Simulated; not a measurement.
# Dielectric function and optical constants of GaAs

Aim: the dielectric function of GaAs, and the optical constants that follow from it.

Calculated with an electronic-structure code; DFT, PBE, plane-wave PAW, default files, scalar-relativistic, independent-particle optical response without local fields.

**What experiment says.**

For GaAs, zincblende (semi-insulating GaAs(001) reference substrate, 300 K), “Evidence of valence band perturbations in GaAsN/GaAs(001): A combined variable-angle spectroscopic ellipsometry and modulated photoreflectance investigation” (2008, arxiv:0805.2212) gives, by modulated photoreflectance, low-field lineshape fit: band gap (direct gap E0 at Gamma from PR) 1.418 ± 0.005 eV.

**1. Starting point**

The structure is cubic, space group F-43m (No. 216). Conventional cell: a = 5.654 Å, b = 5.654 Å, c = 5.654 Å, α = 90.00°, β = 90.00°, γ = 90.00°. Nearest to As lie 4 Ga at 2.45 Å. Nearest to Ga lie 4 As at 2.45 Å. Farther neighbours are not listed.

**2. Ground state and bands**

First the ground state: is it a metal or has it a gap?

This step: DFT, PBE, plane-wave PAW, default files, scalar-relativistic, ground state.

The input, input.yaml:

```yaml
crystal:
  lattice:
    - [0.0, 2.82685, 2.82685]
    - [2.82685, 0.0, 2.82685]
    - [2.82685, 2.82685, 0.0]
  atoms:
    - { symbol: As, position: [0.75, 0.75, 0.75] }
    - { symbol: Ga, position: [0.0, 0.0, 0.0] }
kpoints:
  mp_grid: { grid: [7, 7, 7] }
  band_path:
    path:
      - [[0.0, 0.0, 0.0], [0.5, 0.0, 0.5], [0.5, 0.25, 0.75], [0.375, 0.375, 0.75], [0.0, 0.0, 0.0], [0.5, 0.5, 0.5], [0.625, 0.25, 0.625], [0.5, 0.25, 0.75], [0.5, 0.5, 0.5], [0.375, 0.375, 0.75]]
      - [[0.625, 0.25, 0.625], [0.5, 0.0, 0.5]]
    npoints: 6
scf:
  occupations: { method: fermi_dirac, width: 0.05 }
  n_extra_bands: 6
hamiltonian:
  xc: pbe
  pseudopotentials: { kind: paw }
output:
  forces: true
  stress: true
  populations: true
  write_bands: true
  write_density: true
  write_potential: true
  elf: true
  volumetric_format: npy
```

Run with:

```sh
dft run input.yaml --threads 4 --pin off --max-ram 8192MiB --backend cpu --events-out ev --progress --plain --runs-dir out
```

Numbers of over 12 decimals in the logs are rounded to 6 here.

What it wrote:

```text
scf.n_extra_bands = 6 over 14 filled bands (N_el = 28.0): the run solves 20 bands
Engine: dft, x86_64-unknown-linux-gnu
Pseudopotentials: kind: paw
Pseudopotential: As, paw, valence charge 15, recommended cutoff 420 eV (normal), As.paw
Pseudopotential: Ga, paw, valence charge 13, recommended cutoff 420 eV (normal), Ga.paw
Functional definition: PBE
  parameter kappa = 0.804
  parameter beta = 0.066725
  exchange = pbe_x(kappa = kappa, mu = beta*pi^2/3)
  correlation = pbe_c(beta = beta)
Crystal: 2 atoms, lattice volume = 45.179 Å³
Basis set: ecut = 420 eV, 893 PW (Γ), exchange–correlation on 54×54×54 points (8 copies of the dense FFT grid, shifted against one another)
Bands: 20, of which v1, the nominal top of the filled ones, is band 14 counted from 1 (13 counted from 0)
Symmetry: 24 space group operations
Space group: F-43m (ITA 216), of the structure as read, at distance tolerance 3.6e-5 Å
k-points: 20 of 343 (time reversal used)
Non-local potential: As, projectors of the file, l = 0: 2, l = 1: 2, l = 2: 3, l = 3: 1
Non-local potential: Ga, projectors of the file, l = 0: 2, l = 1: 2, l = 2: 3, l = 3: 1
PAW form: soft (Blöchl's): semilocal exchange-correlation on the pseudo side does not see the compensation charge
PAW one-centre angular grid: As, 590 points (default); XC on 64 Gauss nodes
PAW one-centre angular grid: Ga, 590 points (default); XC on 64 Gauss nodes
Initial density: superposition of atomic densities (neutral atoms: chi_scale 0, normalization atom), corrected by the library's trained network
Initial wavefunctions: pseudopotential atomic-orbital guess
Functional: x = pbe(κ = 0.804, μ = 0.219515), c = pbe(β = 0.066725)
SCF iter   1: F=—  HF=-8639.829208 eV  |F-HF|=—  |Δ(HF+E_count)|=         —  Δρ=1.73e-3  dr2=2.13e-3  ethr=1.77e-3  ⟨swp⟩=5.7  Hψ=1904  notcnv=0  defer=1
preconditioner: auto → none  [insulator: Δε(μ)=0.507 eV  Ē_g=17.210 eV  σ=0.050 eV  W_gap=0.99  n_scr=14 (ndim 8)  ℏωp=23.4 eV  f_vac=0.086  D(μ)=0.00/eV (n_scr^D=0)  ε∞_Penn≈2.9]
SCF iter   2: F=—  HF=-8639.828374 eV  |F-HF|=—  |Δ(HF+E_count)|=   8.34e-4  Δρ=9.81e-4  dr2=3.76e-4  ethr=7.61e-6  ⟨swp⟩=2.0  Hψ=758  notcnv=0  defer=21
SCF iter   3: F=—  HF=-8639.828220 eV  |F-HF|=—  |Δ(HF+E_count)|=   1.55e-4  Δρ=2.63e-4  dr2=4.08e-5  ethr=1.34e-6  ⟨swp⟩=2.0  Hψ=550  notcnv=0  defer=21
SCF iter   4: F=—  HF=-8639.828241 eV  |F-HF|=—  |Δ(HF+E_count)|=   2.10e-5  Δρ=1.03e-4  dr2=4.92e-6  ethr=1.46e-7  ⟨swp⟩=2.0  Hψ=450  notcnv=0  defer=21
SCF iter   5: F=—  HF=-8639.828247 eV  |F-HF|=—  |Δ(HF+E_count)|=   6.15e-6  Δρ=2.12e-5  dr2=2.13e-7  ethr=1.76e-8  ⟨swp⟩=3.0  Hψ=645  notcnv=0  defer=21
SCF iter   6: F=-8639.828247 eV  HF=-8639.828247 eV  |F-HF|=3.35e-8  |Δ(HF+E_count)|=   2.22e-7  Δρ=6.53e-6  dr2=1.47e-8  ethr=3.57e-10  ⟨swp⟩=10.8  Hψ=2878  notcnv=0
SCF 1 converged in 6 iterations: F = -8639.828247 eV  dr2 = 1.47e-8
  greatest PAW one-centre occupation: 0.999 electrons in one spin orbital (limit 2), on the As atom at site 0 (counted from 0), in its partial waves of l = 2
NSCF: frozen V_eff on 62 k-points
SCF converged after 6 iterations
Free energy (F): -8639.828247 eV
Harris-Foulkes:  -8639.828247 eV  (|F-HF|=3.35e-8)
Internal energy: -8639.828211 eV  (E = F + TS)
E sigma→0 (E₀):  -8639.828229 eV
Entropy (-TS):   -0.000036 eV (-0.018 meV/atom)
Fermi energy:    8.471841 eV
--- Per-component energies (eV) ---
  E_band       = -311.889148
  E_kinetic    = 219.505931
  E_local      = -3915.596564  (includes V_loc(G=0)·N_el)
  E_nonlocal   = -245.753488
  E_hartree    = 1973.549091
  E_xc         = -148.492374
  E_vxc        = -137.528001  (∫ρ·V_xc dr)
  E_paw        = -3824.312883  (= ΣΔE_a)
  E_vpaw       = -179.612036  (= ΣTr[D̂ρ^β])
  E_aug_tail   = -0.000138  (compensation charges beyond the density's cutoff)
  E_ewald      = -2698.727786
  E_smearing   = -0.000036  (= −TS)
  E_closure    = 0.000000  (closes the sum)
  Σ components = -8639.828247   (vs F -8639.828247, Δ=0.00e0)
--- Forces (eV/Å), atoms counted from 1 ---
  atom   1  As     0.00000000     0.00000000    -0.00000000
  atom   2  Ga    -0.00000000     0.00000000    -0.00000000
  max |Σ_I F_I| component: 1.85e-16 eV/Å
--- Stress (GPa, compression-positive) ---
        3.261502      -0.000000      -0.000000
       -0.000000       3.261502       0.000000
       -0.000000       0.000000       3.261502
  P = ⅓ Tr σ = 3.2615 GPa (32.615 kbar)
--- Band table (eV; the first three rows and the last of 20) ---
  k-point 0: bands = [... 10 lower, -4.5414, 8.1864, 8.1864, 8.1864, 8.7012, 11.9238, 11.9238, 11.9238, ... 2 higher]
  k-point 1: bands = [... 10 lower, -4.3039, 5.9024, 7.8905, 7.8905, 9.8150, 12.3563, 12.3563, 12.5738, ... 2 higher]
  k-point 2: bands = [... 10 lower, -3.6593, 3.4901, 7.3937, 7.3937, 9.5335, 12.8585, 12.8585, 14.7255, ... 2 higher]
  k-point 19: bands = [... 10 lower, -2.0633, 1.6116, 4.3822, 5.4189, 11.4985, 13.4049, 14.2026, 14.8819, ... 2 higher]
--- Löwdin populations: 2 sites ---
  site symbol       q [e]
     0     As     15.0142
     1     Ga     12.9448
  spilling = 0.001467 (of n_electrons = 28.000000)
```

It took 2.3 s on 4 threads of Intel Xeon Platinum 8488C (Sapphire Rapids), shared host; peak memory 0.41 GiB; 4.4 s of CPU time.

Reading the cycles: dr2 is the Hartree energy of the density residual (eV), the measure of convergence; HF is the Harris–Foulkes estimate of the energy, which meets the free energy F at convergence.

Numbers from this step:

* free energy: -8639.8282 eV
* Fermi energy: 8.472 eV
* gap by band count: 0.5149 eV
* electrons: 28
* symmetry operations: 24
* pressure: 3.262 GPa
* volume: 45.18 Å³
* gap on the path: 0.5149 eV
* least direct gap on the path: 0.5149 eV

There is a gap, 0.51 eV on the path, so no carriers' term is needed. The cell is left with a pressure of 3.3 GPa, as it stands unrelaxed at this level.

The electronic bands at the labelled points (eV, zero at the Fermi level; v1 is the highest filled band, c1 the lowest empty one):

```tsv
point	v4	v3	v2	v1	c1	c2	c3	c4
Γ	-13.01	-0.28	-0.28	-0.28	0.23	3.45	3.45	3.45
halfway	-12.09	-4.37	-1.97	-1.97	1.70	2.98	6.33	6.33
X	-10.51	-7.10	-2.96	-2.96	1.18	1.38	9.89	9.89
halfway	-10.48	-7.01	-3.42	-3.33	2.28	2.48	7.86	8.07
W	-10.45	-6.91	-3.82	-3.62	4.34	4.44	5.13	5.76
halfway	-10.51	-6.91	-4.04	-3.06	2.67	4.42	6.36	6.76
K	-10.55	-6.91	-4.14	-2.54	1.68	4.35	7.67	7.78
halfway	-12.00	-4.84	-2.73	-0.96	2.40	4.48	4.53	5.36
Γ	-13.01	-0.28	-0.28	-0.28	0.23	3.45	3.45	3.45
halfway	-12.32	-4.42	-0.96	-0.96	1.17	4.32	4.32	5.67
L	-11.25	-6.92	-1.43	-1.43	0.72	4.36	4.36	7.47
halfway	-10.99	-6.79	-3.29	-1.91	2.10	4.40	5.58	7.29
U	-10.55	-6.91	-4.14	-2.54	1.68	4.35	7.67	7.78
halfway	-10.51	-6.91	-4.04	-3.06	2.67	4.42	6.36	6.76
W	-10.45	-6.91	-3.82	-3.62	4.34	4.44	5.13	5.76
halfway	-10.91	-6.77	-3.51	-2.22	2.74	3.89	6.06	7.41
L	-11.25	-6.92	-1.43	-1.43	0.72	4.36	4.36	7.47
halfway	-10.99	-6.79	-3.29	-1.91	2.10	4.40	5.58	7.29
K	-10.55	-6.91	-4.14	-2.54	1.68	4.35	7.67	7.78
jump to U	-10.55	-6.91	-4.14	-2.54	1.68	4.35	7.67	7.78
halfway	-10.50	-7.05	-3.48	-2.85	1.37	2.29	8.92	9.13
X	-10.51	-7.10	-2.96	-2.96	1.18	1.38	9.89	9.89
```

The electronic bands as a text plot (rows in eV, shown from -8.3 to 6.2 only):

```
    5.9 |            ++   +           +          ++ ++
    5.3 |             +    +++++            +++   ++  +    ++
    4.7 |  ++         ++     ++        +  ++     +++   + ++
    4.1 | +          ++ ++     +++  +++ +++++  ++ ++++++++++ +
    3.5 |+           +         +++++             +  +         +
    2.9 | ++++      +  +                             +
    2.3 |  ++ ++          ++++++            ++  +     +    ++  +
    1.7 | +  +  + ++    ++                 +  ++          +  ++ +
    1.1 |     +++++             ++ +++++  +            + +     ++
    0.5 |+                        +     ++              +
   -0.1 |*                      ****
   -0.7 | *                  *****  ***
   -1.3 | ***              **      *   ****            ***
   -1.9 |    *            *    ***        ****       *** ****
   -2.5 |     **        **   **            *  ***   * *   *  **
   -3.1 |  **   ****   *       *    **      *    * *       *   **
   -3.7 |           ****   **                *   *****      * **
   -4.4 |    *          ***           *       ***            *
   -5.0 |                    **
   -5.6 |     **                       *
   -6.2 |                  **
   -6.8 |       *  ********             ************************
   -7.4 |        **                                             *
   -8.0 |
         Γ       X    W  K        Γ      L     U  W     L   K|U X
```

Valence density in the ac plane of a cell with a along [110], b along [-110] and c along [001] of the cube at fractional y = 0.000, with atoms of As and Ga within 0.2 Å of it. It is the smooth field of the valence electrons, not physical close to the nuclei.

Values in e/Å³, 8 rows by 16 columns, each cell a mean:
```
10  1  0  0  0  0  0  6 10  1  0  0  0  0  0  6
 0  0  0  0  0  0  0  0  0  0  0  0  0  0  0  0
 0  0  0  0  0  0  0  0  0  0  0  0  0  0  0  0
 0  0  0  0  0  0  0  0  0  0  0  0  0  0  0  0
 0  0  0  1  1  0  0  0  0  0  0  1  1  0  0  0
 0  0  1 10 15  2  0  0  0  0  1 10 15  2  0  0
 0  0  1  6  9  1  0  0  0  0  1  6  9  1  0  0
18  1  0  0  0  0  1 10 18  1  0  0  0  0  1 10
```

Electrostatic potential energy in the ac plane of a cell with a along [110], b along [-110] and c along [001] of the cube at fractional y = 0.000, with atoms of As and Ga within 0.2 Å of it. With pseudopotentials it is smooth inside the atoms' cores, unlike the true potential.

Ten even steps from '_' (-15 eV) to '@' (12 eV), each cell a mean:
```
____--##@@@@@@%%++________--##@@@@@@%%++____
__::**%%@@@@@@@@##--..__::**%%@@@@@@@@##--..
++##%%@@@@@@@@@@%%##**++##%%@@@@@@@@@@%%##**
%%@@@@@@@@@@@@@@@@@@%%%%@@@@@@@@@@@@@@@@@@%%
@@@@@@@@@@@@@@@@@@@@@@@@@@@@@@@@@@@@@@@@@@@@
@@@@@@@@@@@@@@@@@@@@@@@@@@@@@@@@@@@@@@@@@@@@
@@@@@@@@@@@@@@@@@@@@@@@@@@@@@@@@@@@@@@@@@@@@
@@@@@@@@%%%%%%@@@@@@@@@@@@@@@@%%%%%%@@@@@@@@
@@@@@@%%++====##%%@@@@@@@@@@%%++====##%%@@@@
@@@@%%==::++==--##@@@@@@@@%%==::++==--##@@@@
@@@@##::##@@@@--++%%@@@@@@##::##@@@@--++%%@@
%%%%##::##@@@@--++%%%%%%%%##::##@@@@--++%%%%
--==**==--++==--****----==**==--++==--****--
____==**++====****::______==**++====****::__
____::##%%%%%%%%++________::##%%%%%%%%++____
```

**3. Spectrum**

With the density converged, the vertical transitions are summed over the zone.

This step: DFT, PBE, plane-wave PAW, default files, scalar-relativistic, independent-particle optical response without local fields.

input.yaml, the sections that differ from step 2:

```yaml
kpoints:
  mp_grid: { grid: [7, 7, 7] }
scf:
  occupations: { method: fixed }
output:
  optics:
    e_range: [0, 20]
    de: 0.05
    sigma: 0.1
    nscf_kmesh: { grid: [8, 8, 8] }
    bands: { spectra_wanted_up_to: 20 }
# crystal, hamiltonian: as in step 2
```

What it wrote:

```text
[...]
Crystal: 2 atoms, lattice volume = 45.179 Å³
Basis set: ecut = 420 eV, 893 PW (Γ)
Bands: 18, of which v1, the nominal top of the filled ones, is band 14 counted from 1 (13 counted from 0)
Symmetry: 24 space group operations
[...]
k-points: 20 of 343 (time reversal used)
[...]
SCF iter   1: F=—  HF=-8639.829289 eV  |F-HF|=—  |Δ(HF+E_count)|=         —  Δρ=1.65e-3  dr2=2.05e-3  ethr=1.77e-3  ⟨swp⟩=4.8  Hψ=1488  notcnv=0  defer=33
[...]
SCF iter   8: F=-8639.828238 eV  HF=-8639.828238 eV  |F-HF|=2.73e-11  |Δ(HF+E_count)|=  1.35e-10  Δρ=2.02e-7  dr2=8.40e-12  ethr=1.00e-12  ⟨swp⟩=3.0  Hψ=1533  notcnv=0
SCF 1 converged in 8 iterations: F = -8639.828238 eV  dr2 = 8.40e-12
[...]
NSCF: frozen V_eff on 29 k-points
output.optics: what the bands over the 38 summed would add to eps1, eps2 and the energy-loss function is held between a lower and an upper bound (7 Lanczos steps). eps1, eps2 and their loss function (loss_summed_bands) are given on every row as the summed bands alone make them. Along an axis, on a row where the two bounds hold the loss function to about 1 % of the greater of itself and 0.5 % of |1/eps|, its cell (loss_completed) is given, with the completed eps1 and eps2 that it is formed of (a cell that is left empty reads nan in the table and null in the record). The two bounds hold it so along every axis on all 401 rows up to 20.000 eV. [rest of the remark cut]
SCF converged after 8 iterations
Free energy (F): -8639.828238 eV
[...]
Internal energy: -8639.828238 eV  (E = F + TS)
E sigma→0 (E₀):  -8639.828238 eV
Fermi energy:    8.186365 eV
[...]
--- Band table (eV; the first three rows and the last of 20) ---
  k-point 0: bands = [... 10 lower, -4.5414, 8.1864, 8.1864, 8.1864, 8.7012, 11.9238, 11.9238, 11.9238]
  k-point 1: bands = [... 10 lower, -4.3039, 5.9024, 7.8905, 7.8905, 9.8150, 12.3563, 12.3563, 12.5737]
  k-point 2: bands = [... 10 lower, -3.6593, 3.4901, 7.3937, 7.3937, 9.5334, 12.8585, 12.8585, 14.7254]
  k-point 19: bands = [... 10 lower, -2.0632, 1.6116, 4.3822, 5.4189, 11.4985, 13.4049, 14.2025, 14.8818]
```

It took 5.6 s on 4 threads; peak memory 0.7 GiB; 20 s of CPU time.

Numbers from this step:

```
electronic dielectric constant ε∞, mean over x, y and z (by symmetry where fewer were run)                                                          : 14.19
absorption onset, first axis (α over 10⁴ cm⁻¹, or the direct gap if that lies higher)                                                               : 0.6994 eV
main peak of Im epsilon, first axis                                                                                                                 : 4.241 eV
centre of weight of the strongest loss peak in the window                                                                                           : 15.76 eV
photocurrent from vertical transitions in a film 500 nm thick on a perfect mirror (two passes), AM1.5G, no front reflection, all carriers collected : 58.74 mA/cm²
least direct gap on the mesh                                                                                                                        : 0.5148 eV
bands summed                                                                                                                                        : 38
spectra valid up to                                                                                                                                 : 31.21 eV
program's estimate of the k-sum error in Im epsilon                                                                                                 : 0.48 %
electrons in the f-sum                                                                                                                              : 10.37
```

The Im ε, any direction has structure finer than the step of the table below, so its rows give means over 1 eV, whole bins alone (the curve runs from 0 to 20 eV). Peaks (eV: height): 2.2: 17.1, 4.2: 38.5.

Table of Im ε, any direction by photon energy; means over each step:

```tsv
photon energy (eV)	Im ε, any direction
1	1.52
2	8.73
3	11.6
4	22.9
5	12.2
6	8.37
7	3.96
8	2.41
9	1.96
10	1.23
11	0.870
12	0.560
13	0.442
14	0.355
15	0.273
16	0.243
17	0.251
18	0.199
19	0.230
```

Re ε, any direction against photon energy:

```tsv
photon energy (eV)	Re ε, any direction
0	14.2
1	15.3
2	23.1
3	10.2
4	15.0
5	-5.88
6	-6.68
7	-4.70
8	-3.03
9	-2.50
10	-1.79
11	-1.35
12	-0.877
13	-0.509
14	-0.313
15	-0.0829
16	0.0757
17	0.228
18	0.309
19	0.435
20	0.454
```

Refractive index n and extinction k against photon energy:

```tsv
photon energy (eV)	n	k
0	3.77	0
1	3.92	0.204
2	4.85	0.601
3	3.56	1.57
4	4.58	2.44
5	1.93	3.10
6	1.35	2.92
7	0.830	2.32
8	0.632	1.85
9	0.564	1.68
10	0.422	1.40
11	0.358	1.22
12	0.283	0.978
13	0.291	0.770
14	0.284	0.627
15	0.309	0.423
16	0.407	0.299
17	0.534	0.239
18	0.583	0.175
19	0.688	0.196
20	0.690	0.149
```

Loss function −Im 1/ε at q → 0, any direction against energy loss; read off at these points:

```tsv
energy loss (eV)	loss function −Im 1/ε at q → 0, any direction
0.00	0
0.50	0.00128
1.00	0.00675
1.50	0.00807
2.00	0.0102
2.50	0.0407
3.00	0.0486
3.50	0.0346
4.00	0.0309
4.50	0.0409
5.00	0.0673
5.50	0.0972
6.00	0.0739
6.50	0.0896
7.00	0.104
7.50	0.128
8.00	0.160
8.50	0.224
9.00	0.192
9.50	0.222
10.00	0.257
10.50	0.306
11.00	0.336
11.50	0.384
12.00	0.515
12.50	0.655
13.00	0.975
13.50	1.19
14.00	1.58
14.50	2.25
15.00	3.47
15.50	3.75
15.65	3.92
16.00	3.74
16.50	2.87
17.00	2.18
17.50	2.33
18.00	1.48
18.50	1.12
19.00	1.03
19.30	1.28
19.50	1.11
20.00	0.826
```

Values under 1 per cm are given as 1. The absorption coefficient, any direction by photon energy:

```tsv
photon energy (eV)	absorption coefficient, any direction (1/cm)
0.00	1
1.00	20718
2.00	1.2e5
3.00	4.8e5
4.00	9.9e5
5.00	1.6e6
6.00	1.8e6
7.00	1.6e6
8.00	1.5e6
9.00	1.5e6
10.00	1.4e6
11.00	1.4e6
12.00	1.2e6
13.00	1.0e6
14.00	8.9e5
15.00	6.4e5
16.00	4.9e5
17.00	4.1e5
18.00	3.2e5
19.00	3.8e5
20.00	3.0e5
```

At chosen wavelengths:

```tsv
wavelength (nm)	n	k	R (%)	1/α
1550	3.91	0.164	35.2	751 nm
1064	3.97	0.228	35.8	371 nm
800	4.15	0.299	37.7	213 nm
633	4.73	0.517	42.8	97 nm
532	4.34	1.902	46.0	22 nm
365	3.79	1.362	38.8	21 nm
308	4.64	2.509	51.3	9.8 nm
```

Rows near the edge hang on the gap, which this functional as a rule makes too small, and phonon-assisted absorption is left out.

A polished face would reflect 46 % of daylight and look faintly yellow-green (CIE x = 0.319, y = 0.345 under D65).

The f-sum over the summed bands holds 10.4 of the cell's 28 electrons outside the frozen cores, 20 of which lie in bands more than 12 eV below the Fermi level, whose transitions come at higher energies. Up to 20 eV the strength has a mean oscillator energy of 4.3 eV, close to the main peak.

[end of part 1 of 2]

[Logs are printed without paths, hosts, clocks, repeated set-up lines and the standing remarks that a program may print on its own settings, such as how far it seeks lower states.]

[Hosts, paths, dates, database ids (printed as entryN), source tags and the programs' standing remarks are cut or masked in the printed files.]
